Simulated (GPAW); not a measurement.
# A resonance of the Zn K edge of ZnNi3C (Pm-3m) against bond length

The cell was scaled uniformly, with the atoms at fixed fractional places, and the Zn K spectrum of atom 1 (12 Ni at 2.66 Å (cuboctahedral, site symmetry m-3m) at V × 1) was computed each time (GPAW, LDA, excited-electron core hole (neutral cell), 10-atom cell with 5.3 Å between holes, 7×7×7 k points, dipole transitions, Gaussian full width 1.67 eV up to 4 eV, rising linearly to 3.5 eV at 25 eV). One of the maxima over 12 eV that can be followed through the series is drawn at random; its energy counts from each run's own zero, the lowest empty level, and is refined by a parabola through three grid points.

| volume | nearest distance R (Å) | maximum (eV) |
| --- | --- | --- |
| V × 0.91 | 2.581 | 16.51 |
| V × 1 | 2.663 | ? |
| V × 1.03 | 2.690 | 14.86 |
| V × 1.06 | 2.715 | 14.49 |

Question: A scattering resonance should follow E = a + b/R². Fit this to the given rows and predict the maximum at V × 1.

With x = 1/R²: 0.15011, 0.13820 and 0.13566 Å⁻², mean 0.14132; the mean of E is 15.287 eV. Σ(x − x̄)(E − Ē) = 0.01659 and Σ(x − x̄)² = 0.000119, so b = 139.4 eV Å² and a = 15.287 − 139.4 × 0.14132 = -4.41 eV. The line passes the given rows within 0.01 eV. At R = 2.663 Å, x = 0.14101 and E = 15.24 eV. The run gives 15.24 eV: the interpolation misses by +0.00 eV, against a total move of 2.02 eV over the series. The offset a shouldn't be read as the rule's energy origin: the zero itself moves with volume. Over so small a range of R any smooth trend fits this form. The hole lies in one spin channel, while the script sums the empty states of both and takes the lower zero; where the two channels are split, this blurs and shifts the curve. The script folds with a Gaussian, whereas the core hole's own line is a Lorentzian, so the onset is too steep and the first peak too high.

Wall times in the study that this comes from, which may hold more runs than are used here (GPAW, LDA, spin-polarised, ZnNi3C, cutoff 430 eV), all on 2 MPI ranks of Arm Neoverse V1, shared host:

| run | atoms | k-mesh | spectrum's k-mesh | empty bands | core hole | wall time |
| --- | --- | --- | --- | --- | --- | --- |
| SCF | 5 | 7×7×7 | – | – | – | 31 s |
| core-level spectrum | 10 | 7×7×7 | 7×7×7 | 97 | XCH | 7.2 min |
| core-level spectrum | 10 | 7×7×7 | 7×7×7 | 91 | XCH | 5.2 min |
| core-level spectrum | 10 | 7×7×7 | 7×7×7 | 99 | XCH | 7.1 min |
| core-level spectrum | 10 | 6×6×6 | 7×7×7 | 100 | XCH | 6.8 min |

[Hosts, paths, dates, database ids (printed as entryN), source tags and the programs' standing remarks are cut or masked in the printed files.]

[Lists of maxima count a maximum above −3 eV only where it reaches 4 % of the highest in the window and stands out from its surroundings by 2 % of it (1.5 % where it reaches 55 %); shoulders and weaker maxima are passed over, and of the rest the first, up to two pre-edge ones and the few strongest are named.]
